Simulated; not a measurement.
# NiC4N6: parallel and opposed starts

Wanted: the moments of NiC4N6 and the energy of each order that was tried.

Calculated with an electronic-structure code; PBEsol with U = 6 eV on Ni d; plane-wave spin-polarised DFT, collinear, default PAW files, self-consistent single point.

## (1) Set-up

It takes space group Pnnm (No. 58, orthorhombic). Conventional cell: a = 6.049 Å, b = 7.060 Å, c = 7.270 Å, α = 90.00°, β = 90.00°, γ = 90.00°. Nearest to Ni lie 6 N at 2.02 to 2.19 Å. Nearest to C lie 2 N at 1.17 to 1.31 Å. Nearest to N lie 2 C at 1.31 Å and 1 Ni at 2.19 Å. N has 1 C at 1.17 Å and 1 Ni at 2.02 Å nearest. Farther neighbours and most contacts between anions are not listed.

As a file:

```xyz
22
Lattice="6.0492 0.0000 0.0000 0.0000 7.0598 0.0000 0.0000 0.0000 7.2698" Properties=species:S:1:pos:R:3 pbc="T T T"
Ni    3.0246    3.5299    3.6349
Ni    0.0000    0.0000    0.0000
C     4.4956    1.0980    4.7650
C     1.4710    2.4318    6.1397
C     4.4956    1.0980    2.5048
C     1.4710    2.4318    1.1301
C     4.5782    4.6279    1.1301
C     1.5536    5.9617    2.5048
C     1.5536    5.9617    4.7650
C     4.5782    4.6279    6.1397
N     5.0050    5.1344    0.0000
N     1.9804    5.4552    3.6349
N     4.8288    0.6837    1.4589
N     1.8042    2.8462    2.1760
N     4.2450    4.2135    2.1760
N     1.2204    6.3761    1.4589
N     1.2204    6.3761    5.8109
N     4.2450    4.2135    5.0938
N     1.8042    2.8462    5.0938
N     4.8288    0.6837    5.8109
N     4.0688    1.6045    3.6349
N     1.0442    1.9253    0.0000
```

## (2) Run 1 (ferro ++)

The first start has every moment pointing the same way.

input.yaml

```yaml
crystal:
  lattice:
    - [6.049185, 0.0, 0.0]
    - [0.0, 7.059777, 0.0]
    - [0.0, 0.0, 7.269759]
  atoms:
    - { symbol: Ni, position: [0.5, 0.5, 0.5], spin: 2.0 }
    - { symbol: Ni, position: [0.0, 0.0, 0.0], spin: 2.0 }
    - { symbol: C, position: [0.743176, 0.155536, 0.655453] }
    - { symbol: C, position: [0.243176, 0.344464, 0.844547] }
    - { symbol: C, position: [0.743176, 0.155536, 0.344547] }
    - { symbol: C, position: [0.243176, 0.344464, 0.155453] }
    - { symbol: C, position: [0.756824, 0.655536, 0.155453] }
    - { symbol: C, position: [0.256824, 0.844464, 0.344547] }
    - { symbol: C, position: [0.256824, 0.844464, 0.655453] }
    - { symbol: C, position: [0.756824, 0.655536, 0.844547] }
    - { symbol: "N", position: [0.827377, 0.72728, 0.0] }
    - { symbol: "N", position: [0.327377, 0.77272, 0.5] }
    - { symbol: "N", position: [0.798256, 0.096838, 0.200681] }
    - { symbol: "N", position: [0.298256, 0.403162, 0.299319] }
    - { symbol: "N", position: [0.701744, 0.596838, 0.299319] }
    - { symbol: "N", position: [0.201744, 0.903162, 0.200681] }
    - { symbol: "N", position: [0.201744, 0.903162, 0.799319] }
    - { symbol: "N", position: [0.701744, 0.596838, 0.700681] }
    - { symbol: "N", position: [0.298256, 0.403162, 0.700681] }
    - { symbol: "N", position: [0.798256, 0.096838, 0.799319] }
    - { symbol: "N", position: [0.672623, 0.22728, 0.5] }
    - { symbol: "N", position: [0.172623, 0.27272, 0.0] }
magnetization:
  spin_polarized: true
kpoints:
  mp_grid: { grid: [4, 4, 4] }
hamiltonian:
  xc: pbesol
  hubbard:
    sites: [{ species: Ni, l: d, u_eff: 6.0 }]
    projectors: ortho-atomic
scf:
  occupations: { method: fermi_dirac, width: 0.1 }
checkpoint:
  write: ground.run
  compress: false
  write_wavefunctions: false
  write_every: 100000
```

Launch:

```sh
$ dft run input.yaml --threads 16 --pin off --max-ram 30720MiB --backend cpu --events-out ev --progress --plain --runs-dir out
```

Numbers of over 12 decimals in the logs are rounded to 6 here.

What it wrote:

```text
Engine: dft, aarch64-unknown-linux-gnu
Pseudopotentials: kind: paw
Pseudopotential: Ni, paw, valence charge 18, recommended cutoff 420 eV (normal), Ni.paw
Pseudopotential: C, paw, valence charge 4, recommended cutoff 420 eV (normal), C.paw
Pseudopotential: N, paw, valence charge 5, recommended cutoff 420 eV (normal), N.paw
Functional definition: PBEsol
  exchange = pbesol_x
  correlation = pbesol_c
Crystal: 22 atoms, lattice volume = 310.462 Å³
Basis set: ecut = 420 eV, 6075 PW (Γ)
Bands: 88, of which v1, the nominal top of the filled ones, is band 64 counted from 1 (63 counted from 0)
Symmetry: 8 space group operations
Space group: Pnnm (ITA 58), of the structure as read, at distance tolerance 6.8e-5 Å
Magnetic group: BNS 58.393 (UNI 491), of the structure as read, at distance tolerance 6.8e-5 Å
k-points: 27 of 64
Non-local potential: Ni, projectors of the file, l = 0: 3, l = 1: 2, l = 2: 3, l = 3: 1
Non-local potential: C, projectors of the file, l = 0: 2, l = 1: 2, l = 2: 1
Non-local potential: N, projectors of the file, l = 0: 2, l = 1: 2, l = 2: 1
PAW form: soft (Blöchl's): semilocal exchange-correlation on the pseudo side does not see the compensation charge
PAW frozen core: Ni, regenerated for the run's functional, and the local potential with it (the file was generated under x = pbe(κ = 0.804, μ = 0.219515), c = pbe(β = 0.066725))
PAW frozen core: C, regenerated for the run's functional, and the local potential with it (the file was generated under x = pbe(κ = 0.804, μ = 0.219515), c = pbe(β = 0.066725))
PAW frozen core: N, regenerated for the run's functional, and the local potential with it (the file was generated under x = pbe(κ = 0.804, μ = 0.219515), c = pbe(β = 0.066725))
PAW one-centre angular grid: Ni, 590 points (default); XC on 64 Gauss nodes
PAW one-centre angular grid: C, 110 points (default); XC on 64 Gauss nodes
PAW one-centre angular grid: N, 110 points (default); XC on 64 Gauss nodes
Initial density: superposition of atomic densities (chi_scale 0.1, normalization cell, long waves kept (reshape's long-wave potential 0.13 eV rms))
Starting moments: Σ|m| = 4 μB on 2 of 22 sites
Initial wavefunctions: pseudopotential atomic-orbital guess
Functional: x = pbesol(κ = 0.804, μ = 0.123457), c = pbesol(β = 0.046)
SCF iter   1: F=—  HF=-18133.823834 eV  |F-HF|=—  |Δ(HF+E_count)|=         —  Δρ=1.77e-1 (↑6.03e-2 ↓1.77e-1)  dr2=1.55e2  dr2_m=1.42e1  M=0.441 μB ∫|m|=0.590 μB  β_m=0.30  ethr=3.10e-3  ⟨swp⟩=6.5  Hψ=21072  notcnv=0  defer=2
preconditioner: auto → Kerker (q_TF=auto, 2.354 Å⁻¹)  [metal: Δε(μ)=0.009 eV  Ē_g=14.408 eV  σ=0.100 eV  W_gap=0.02  n_scr=72 (ndim 8)  ℏωp=22.3 eV  f_vac=0.130  D(μ)=14.89/eV (n_scr^D=144)]
spin=Collinear: Kerker preconditioning applied to the charge; magnetization (m = ρ↑ − ρ↓) channel mixes plain (no charge-response kernel on spin).
SCF iter   2: F=—  HF=-18117.577885 eV  |F-HF|=—  |Δ(HF+E_count)|=    1.62e1  Δρ=6.31e-2 (↑4.53e-2 ↓6.31e-2)  dr2=2.28e1  dr2_m=1.24e0  M=4.000 μB ∫|m|=4.127 μB  β_m=1.00  ethr=3.10e-3  ⟨swp⟩=3.4  Hψ=11041  notcnv=0  defer=840
preconditioner: auto → Resta (q_TF=auto, 2.354 Å⁻¹)  ε∞=3.7  [insulator: Δε(μ)=0.731 eV  Ē_g=13.520 eV  σ=0.100 eV  W_gap=0.93  n_scr=72 (ndim 8)  ℏωp=22.3 eV  f_vac=0.113  D(μ)=0.30/eV (n_scr^D=0)  ε∞_Penn≈3.7]
spin=Collinear: Resta preconditioning applied to the charge; magnetization (m = ρ↑ − ρ↓) channel mixes plain (no charge-response kernel on spin).
SCF iter   3: F=—  HF=-18113.492817 eV  |F-HF|=—  |Δ(HF+E_count)|=    4.09e0  Δρ=2.75e-2 (↑2.75e-2 ↓2.65e-2)  dr2=8.11e0  dr2_m=5.17e-2  M=3.996 μB ∫|m|=4.202 μB  β_m=0.30  ethr=3.10e-3  ⟨swp⟩=2.9  Hψ=9670  notcnv=0  defer=843
SCF iter   4: F=—  HF=-18112.214626 eV  |F-HF|=—  |Δ(HF+E_count)|=    1.28e0  Δρ=1.26e-2 (↑1.15e-2 ↓1.26e-2)  dr2=1.87e0  dr2_m=5.23e-3  M=3.999 μB ∫|m|=4.215 μB  β_m=1.00  ethr=3.10e-3  ⟨swp⟩=2.4  Hψ=8619  notcnv=0  defer=845
SCF iter   5: F=—  HF=-18112.496693 eV  |F-HF|=—  |Δ(HF+E_count)|=   2.82e-1  Δρ=1.17e-2 (↑4.63e-3 ↓1.17e-2)  dr2=3.86e-1  dr2_m=9.85e-2  M=4.000 μB ∫|m|=4.277 μB  β_m=1.00  ethr=1.46e-3  ⟨swp⟩=3.0  Hψ=7400  notcnv=0  defer=845
SCF iter   6: F=—  HF=-18112.981749 eV  |F-HF|=—  |Δ(HF+E_count)|=   4.85e-1  Δρ=4.83e-3 (↑2.23e-3 ↓4.83e-3)  dr2=1.30e-1  dr2_m=9.67e-3  M=4.000 μB ∫|m|=4.250 μB  β_m=1.00  ethr=3.01e-4  ⟨swp⟩=2.0  Hψ=7615  notcnv=0  defer=843
SCF iter   7: F=—  HF=-18113.307664 eV  |F-HF|=—  |Δ(HF+E_count)|=   3.26e-1  Δρ=2.83e-3 (↑1.36e-3 ↓2.83e-3)  dr2=6.34e-2  dr2_m=2.79e-3  M=4.000 μB ∫|m|=4.233 μB  β_m=0.30  ethr=1.01e-4  ⟨swp⟩=2.6  Hψ=6532  notcnv=0  defer=843
Mixer restart at iter 7: flushing history
spin-set hold released at iteration 7 (site moments contracting): the magnetisation degrees of freedom join the quasi-Newton model from the next iteration; the mixer history was flushed
SCF iter   8: F=—  HF=-18113.507716 eV  |F-HF|=—  |Δ(HF+E_count)|=   2.00e-1  Δρ=2.76e-3 (↑1.10e-3 ↓2.76e-3)  dr2=4.30e-2  dr2_m=5.15e-3  M=4.000 μB ∫|m|=4.227 μB  β_m=0.65  ethr=4.95e-5  ⟨swp⟩=1.9  Hψ=5124  notcnv=0  defer=843
SCF iter   9: F=—  HF=-18113.761906 eV  |F-HF|=—  |Δ(HF+E_count)|=   2.54e-1  Δρ=9.45e-4 (↑9.45e-4 ↓9.17e-4)  dr2=4.06e-3  dr2_m=1.46e-3  M=4.000 μB ∫|m|=4.199 μB  β_m=0.72  ethr=3.36e-5  ⟨swp⟩=2.2  Hψ=8791  notcnv=0  defer=839
[...]
SCF iter  13: F=—  HF=-18113.764524 eV  |F-HF|=—  |Δ(HF+E_count)|=   1.34e-4  Δρ=1.51e-4 (↑1.02e-4 ↓1.51e-4)  dr2=1.00e-4  dr2_m=4.98e-6  M=4.000 μB ∫|m|=4.182 μB  β_m=0.86  ethr=3.59e-8  ⟨swp⟩=2.4  Hψ=7528  notcnv=0  defer=843
SCF iter  14: F=—  HF=-18113.764575 eV  |F-HF|=—  |Δ(HF+E_count)|=   5.05e-5  Δρ=5.92e-5 (↑2.47e-5 ↓5.92e-5)  dr2=6.58e-6  dr2_m=2.29e-6  M=4.000 μB ∫|m|=4.181 μB  β_m=0.93  ethr=3.59e-8  ⟨swp⟩=2.5  Hψ=7496  notcnv=0  defer=843
SCF iter  15: F=—  HF=-18113.764629 eV  |F-HF|=—  |Δ(HF+E_count)|=   5.45e-5  Δρ=4.73e-5 (↑2.44e-5 ↓4.73e-5)  dr2=8.90e-6  dr2_m=1.05e-6  M=4.000 μB ∫|m|=4.181 μB  β_m=0.97  ethr=5.14e-9  ⟨swp⟩=2.5  Hψ=7848  notcnv=0  defer=843
SCF iter  16: F=—  HF=-18113.764665 eV  |F-HF|=—  |Δ(HF+E_count)|=   3.60e-5  Δρ=2.50e-5 (↑1.86e-5 ↓2.50e-5)  dr2=3.80e-6  dr2_m=3.14e-7  M=4.000 μB ∫|m|=4.181 μB  β_m=0.98  ethr=5.14e-9  ⟨swp⟩=2.5  Hψ=7868  notcnv=0  defer=843
SCF iter  17: F=—  HF=-18113.764674 eV  |F-HF|=—  |Δ(HF+E_count)|=   9.06e-6  Δρ=1.26e-5 (↑8.30e-6 ↓1.26e-5)  dr2=4.88e-7  dr2_m=8.45e-8  M=4.000 μB ∫|m|=4.181 μB  β_m=0.99  ethr=2.97e-9  ⟨swp⟩=2.5  Hψ=7228  notcnv=0  defer=843
SCF iter  18: F=—  HF=-18113.764675 eV  |F-HF|=—  |Δ(HF+E_count)|=   1.10e-6  Δρ=7.44e-6 (↑3.17e-6 ↓7.44e-6)  dr2=1.29e-7  dr2_m=3.20e-8  M=4.000 μB ∫|m|=4.181 μB  β_m=1.00  ethr=3.81e-10  ⟨swp⟩=2.5  Hψ=7575  notcnv=0  defer=843
SCF iter  19: F=—  HF=-18113.764676 eV  |F-HF|=—  |Δ(HF+E_count)|=   1.95e-7  Δρ=5.22e-6 (↑3.22e-6 ↓5.22e-6)  dr2=1.97e-7  dr2_m=8.42e-9  M=4.000 μB ∫|m|=4.181 μB  β_m=0.96  ethr=7.81e-11  ⟨swp⟩=3.0  Hψ=11487  notcnv=0
SCF iter  20: F=-18113.764676 eV  HF=-18113.764676 eV  |F-HF|=8.40e-10  |Δ(HF+E_count)|=   3.15e-8  Δρ=1.41e-6 (↑7.16e-7 ↓1.41e-6)  dr2=8.74e-9  dr2_m=8.62e-10  M=4.000 μB ∫|m|=4.181 μB  ethr=7.81e-11  ⟨swp⟩=1.2  Hψ=12028  notcnv=0
SCF 1 converged in 20 iterations: F = -18113.764676 eV  dr2 = 8.74e-9
  greatest PAW one-centre occupation: 1.002 electrons in one spin orbital (limit 2), on the Ni atom at site 1 (counted from 0), in its partial waves of l = 1
Symmetry: 4 space group operations
k-points: 30 of 64
Initial density: read from a saved state, or passed on in memory by an earlier SCF of this step, an earlier step, the calling program or the single point that the run made first
Starting moments: Σ|m| = 4 μB on 2 of 22 sites; this step starts from the density that it was given
Initial wavefunctions: those read from a saved state, or passed on in memory by an earlier step or the calling program
iter 1 solved again at ethr=6.87e-12 eV; its pass at ethr=7.81e-7 eV (dr2=8.80e-9 eV) is discarded
SCF iter   1: F=—  HF=-18113.764676 eV  |F-HF|=—  |Δ(HF+E_count)|=         —  Δρ=1.40e-6 (↑7.22e-7 ↓1.40e-6)  dr2=8.81e-9  dr2_m=8.52e-10  M=4.000 μB ∫|m|=4.181 μB  ethr=6.87e-12  ⟨swp⟩=1.0  Hψ=27723  notcnv=0
preconditioner: auto → Resta (q_TF=auto, 2.354 Å⁻¹)  ε∞=3.8  [insulator: Δε(μ)=3.108 eV  Ē_g=13.410 eV  σ=0.100 eV  W_gap=1.00  n_scr=72 (ndim 8)  ℏωp=22.3 eV  f_vac=0.226  D(μ)=0.00/eV (n_scr^D=0)  ε∞_Penn≈3.8]
spin=Collinear: Resta preconditioning applied to the charge; magnetization (m = ρ↑ − ρ↓) channel mixes plain (no charge-response kernel on spin).
an SCF along what the orbitals of the run's state read of its open shells (or to have them read: on a GPU, or by another smearing), with 4 of the crystal's symmetry operations given up (30 k-points in place of 27), reached no lower state that the run goes on to. This is no proof of a minimum
SCF converged after 20 iterations
Magnetization: 4.0000 μB (66.0000 up, 62.0000 down)
Absolute magnetization: 4.1811 μB (∫|ρ↑−ρ↓|, with the PAW one-centre terms)
Spin contamination: 0.0080 ħ² per cell (⟨S²⟩ above its minimum at these occupations)
Per-site moments (μB) at R_I (Å): [(1.685180, 0.833732), (1.685180, 0.833732), (0.00159162, 0.483978), (0.00159162, 0.483978), (0.00159162, 0.483978), (0.00159162, 0.483978), (0.00159162, 0.483978), (0.00159162, 0.483978), (0.00159162, 0.483978), (0.00159162, 0.483978), (0.018666, 0.540332), (0.018666, 0.540332), (0.023513, 0.483978), (0.023513, 0.483978), (0.023513, 0.483978), (0.023513, 0.483978), (0.023513, 0.483978), (0.023513, 0.483978), (0.023513, 0.483978), (0.023513, 0.483978), (0.018666, 0.540332), (0.018666, 0.540332)]
Free energy (F): -18113.764676 eV
Harris-Foulkes:  -18113.764676 eV  (|F-HF|=8.40e-10)
Internal energy: -18113.764675 eV  (E = F + TS)
E sigma→0 (E₀):  -18113.764675 eV
Entropy (-TS):   -0.000000 eV (-0.000 meV/atom)
Fermi energy:    3.067715 eV
--- Per-component energies (eV) ---
  E_band       = -1766.158027
  E_kinetic    = 2803.173293
  E_local      = -18149.493469  (includes V_loc(G=0)·N_el)
  E_nonlocal   = 2063.561672
  E_hartree    = 7222.362659
  E_xc         = -1227.509373
  E_vxc        = -1554.256141  (∫ρ·V_xc dr)
  E_hubbard    = 2.096807  (on-site DFT+U / exact-exchange correction)
  E_vhub       = -45.439150  (the Hubbard potential's part of the band-sum identity)
  E_paw        = -5425.001443  (= ΣΔE_a)
  E_vpaw       = -1328.419548  (= ΣTr[D̂ρ^β])
  E_aug_tail   = 0.002190  (compensation charges beyond the density's cutoff)
  E_ewald      = -5403.857579
  E_core_change = 0.900568  (= ΣΔE_core)
  E_smearing   = -0.000000  (= −TS)
  E_closure    = -0.000000  (closes the sum)
  Σ components = -18113.764676   (vs F -18113.764676, Δ=0.00e0)
Occupation matrices written to <dir>
```

Wall time 19 s (16 threads of Arm Neoverse V2, shared host); peak memory 4.3 GiB.

Reading the cycles: dr2 is the Hartree energy of the density residual (eV), the measure of convergence; HF is the Harris–Foulkes estimate of the energy, which meets the free energy F at convergence.

Site moment by atom:

```csv
atom,site moment (μB)
Ni1,1.69
Ni2,1.69
C3,0.00
C4,0.00
C5,0.00
C6,0.00
C7,0.00
C8,0.00
C9,0.00
C10,0.00
N11,0.02
N12,0.02
N13,0.02
N14,0.02
N15,0.02
N16,0.02
N17,0.02
N18,0.02
N19,0.02
N20,0.02
N21,0.02
N22,0.02
```

The run ends ferromagnetic, with moments up to 1.69 μB.

## (3) Run 2 (antiferro +−)

Opposed moments come next; the k mesh has the same density, so that energies compare.

The shells start from the occupation matrices of the lowest run so far, in the hope that the orders share one orbital state.

input.yaml, as its differences from that of step 2:

```diff
@@ -7,3 +7,3 @@
     - { symbol: Ni, position: [0.5, 0.5, 0.5], spin: 2.0 }
-    - { symbol: Ni, position: [0.0, 0.0, 0.0], spin: 2.0 }
+    - { symbol: Ni, position: [0.0, 0.0, 0.0], spin: -2.0 }
     - { symbol: C, position: [0.743176, 0.155536, 0.655453] }
@@ -35,3 +35,34 @@
   hubbard:
-    sites: [{ species: Ni, l: d, u_eff: 6.0 }]
+    occupation_matrices:
+      a0_more:
+        matrix:
+          - [0.9895, 0.0, 0.0, -0.0005, -0.0001]
+          - [0.0, 0.9942, -0.0008, 0.0, 0.0]
+          - [0.0, -0.0008, 0.9928, 0.0, 0.0]
+          - [-0.0005, 0.0, 0.0, 0.995, -0.0003]
+          - [-0.0001, 0.0, 0.0, -0.0003, 0.9937]
+      a0_less:
+        matrix:
+          - [0.787, 0.0, 0.0, -0.1896, -0.2991]
+          - [0.0, 0.3738, -0.3391, 0.0, 0.0]
+          - [0.0, -0.3391, 0.8033, 0.0, 0.0]
+          - [-0.1896, 0.0, 0.0, 0.8102, -0.2886]
+          - [-0.2991, 0.0, 0.0, -0.2886, 0.5327]
+      a1_more:
+        matrix:
+          - [0.9895, 0.0, 0.0, -0.0005, 0.0001]
+          - [0.0, 0.9942, 0.0008, 0.0, 0.0]
+          - [0.0, 0.0008, 0.9928, 0.0, 0.0]
+          - [-0.0005, 0.0, 0.0, 0.995, 0.0003]
+          - [0.0001, 0.0, 0.0, 0.0003, 0.9937]
+      a1_less:
+        matrix:
+          - [0.787, 0.0, 0.0, -0.1896, 0.2991]
+          - [0.0, 0.3738, 0.3391, 0.0, 0.0]
+          - [0.0, 0.3391, 0.8033, 0.0, 0.0]
+          - [-0.1896, 0.0, 0.0, 0.8102, 0.2886]
+          - [0.2991, 0.0, 0.0, 0.2886, 0.5327]
+    sites:
+      - { site: 0, l: d, u_eff: 6.0, starting_ns: [{ spin: up, occupation_matrix: a0_more }, { spin: down, occupation_matrix: a0_less }] }
+      - { site: 1, l: d, u_eff: 6.0, starting_ns: [{ spin: up, occupation_matrix: a1_less }, { spin: down, occupation_matrix: a1_more }] }
     projectors: ortho-atomic
@@ -39,2 +70,3 @@
   occupations: { method: fermi_dirac, width: 0.1 }
+  lower_state_search: "off"
 checkpoint:
```

What it wrote:

```text
[...]
Crystal: 22 atoms, lattice volume = 310.462 Å³
Basis set: ecut = 420 eV, 6075 PW (Γ)
Bands: 88, of which v1, the nominal top of the filled ones, is band 64 counted from 1 (63 counted from 0)
[... 1 set-up line as in the run before ...]
[...]
k-points: 30 of 64
[...]
Starting moments: Σ|m| = 4 μB on 2 of 22 sites
Starting magnetic order: altermagnet, d-wave, planar spin-momentum locking; spin-degenerate planes through Γ normal to [0 1 0], [1 0 0] of the run's lattice
[...]
SCF iter   1: F=—  HF=-18130.869857 eV  |F-HF|=—  |Δ(HF+E_count)|=         —  Δρ=1.04e-1 (↑1.04e-1 ↓1.04e-1)  dr2=1.08e2  dr2_m=6.70e0  M=-0.000 μB ∫|m|=1.832 μB  β_m=0.30  ethr=3.10e-3  ⟨swp⟩=5.9  Hψ=24184  notcnv=0  defer=88
[...]
SCF iter  17: F=-18113.756753 eV  HF=-18113.756753 eV  |F-HF|=4.37e-8  |Δ(HF+E_count)|=   1.15e-6  Δρ=2.57e-6 (↑2.46e-6 ↓2.57e-6)  dr2=2.22e-8  dr2_m=6.81e-9  M=-0.000 μB ∫|m|=4.041 μB  ethr=4.78e-11  ⟨swp⟩=3.1  Hψ=12938  notcnv=0
SCF 1 converged in 17 iterations: F = -18113.756753 eV  dr2 = 2.22e-8
[...]
SCF converged after 17 iterations
Magnetization: -0.0000 μB (64.0000 up, 64.0000 down)
Absolute magnetization: 4.0410 μB (∫|ρ↑−ρ↓|, with the PAW one-centre terms)
[...]
Per-site moments (μB) at R_I (Å): [(1.685060, 0.833732), (-1.685062, 0.833732), (-0.00288895, 0.483978), (0.00288898, 0.483978), (-0.00288895, 0.483978), (0.00288898, 0.483978), (0.00288898, 0.483978), (-0.00288895, 0.483978), (-0.00288895, 0.483978), (0.00288898, 0.483978), (-0.016533, 0.540332), (0.016534, 0.540332), (-0.014373, 0.483978), (0.014373, 0.483978), (0.014373, 0.483978), (-0.014373, 0.483978), (-0.014373, 0.483978), (0.014373, 0.483978), (0.014373, 0.483978), (-0.014373, 0.483978), (0.016534, 0.540332), (-0.016533, 0.540332)]
Free energy (F): -18113.756753 eV
[...]
Internal energy: -18113.756753 eV  (E = F + TS)
E sigma→0 (E₀):  -18113.756753 eV
Entropy (-TS):   -0.000000 eV (-0.000 meV/atom)
Fermi energy:    3.073138 eV
[...]
--- Specified on-site occupations, and those of the state reported ---
  electrons in the specified blocks: 16.5444 specified, 16.5416 found
  site 1 (l=d) ↑: largest change of an orbital's occupation 0.0015; electrons 3.3070 specified, 3.3059 found; spectral distance 0.0017
  site 0 (l=d) ↓: largest change of an orbital's occupation 0.0015; electrons 3.3070 specified, 3.3059 found; spectral distance 0.0017
[...]
Occupation matrices written to <dir>
```

Elapsed: 12 s, on 16 threads; peak memory 3.3 GiB; 3.1 min of CPU time.

Site moment by atom:

```csv
atom,site moment (μB)
Ni1,1.69
Ni2,-1.69
C3,0.00
C4,0.00
C5,0.00
C6,0.00
C7,0.00
C8,0.00
C9,0.00
C10,0.00
N11,-0.02
N12,0.02
N13,-0.01
N14,0.01
N15,0.01
N16,-0.01
N17,-0.01
N18,0.01
N19,0.01
N20,-0.01
N21,0.02
N22,-0.02
```

The run ends antiferromagnetic, with moments up to 1.69 μB, 0.360 meV an atom above the first run in free energy.

## (4) Energies of the orders

Lowest of the starts tried; no proof of the ground state. Ranking, by row:

```csv
typed order,final state,order kept,energy over the lowest (meV an atom),energy (meV a magnetic atom),largest moment (μB),net moment (μB a cell),atoms
ferro ++,ferromagnetic,yes,0,0,1.685,4,22
antiferro +-,antiferromagnetic,yes,0.36,3.961,1.685,0,22
```

## (5) Outcome

- lowest state found: ferromagnetic (typed ferro ++)
- largest site moment in that state: 1.69 μB
- net moment a cell in that state: 4 μB
- next state: antiferromagnetic, 3.96 meV a magnetic atom higher

What this shows: Of the runs that finished, the ferromagnetic state from the start «ferro ++» lies lowest, with moments up to 1.69 μB, 4.0 meV a magnetic atom below the next, an antiferromagnetic state. The moments on Ni change by no more than 1 % between the orders, so they keep their size.

**Limits.** Only 2 distinct end states were reached, which is no proof of the ground state: further patterns and wavevectors are not in the ranking. The cell is a computed entry of a database, at its computed volume; whether it is the phase that this substance takes at low temperature was not checked, so the results belong to this structure alone.

[Logs and program files are shortened in this print: banners, set-up blocks, solver, clock and traceback lines can be left out without a mark of their own.]

[Logs are printed without paths, hosts, clocks, repeated set-up lines and the standing remarks that a program may print on its own settings, such as how far it seeks lower states.]

[Hosts, paths, dates, database ids (printed as entryN), source tags and the programs' standing remarks are cut or masked in the printed files.]

[Where a cell is said to come from a database of computed structures, the database is the Materials Project.]
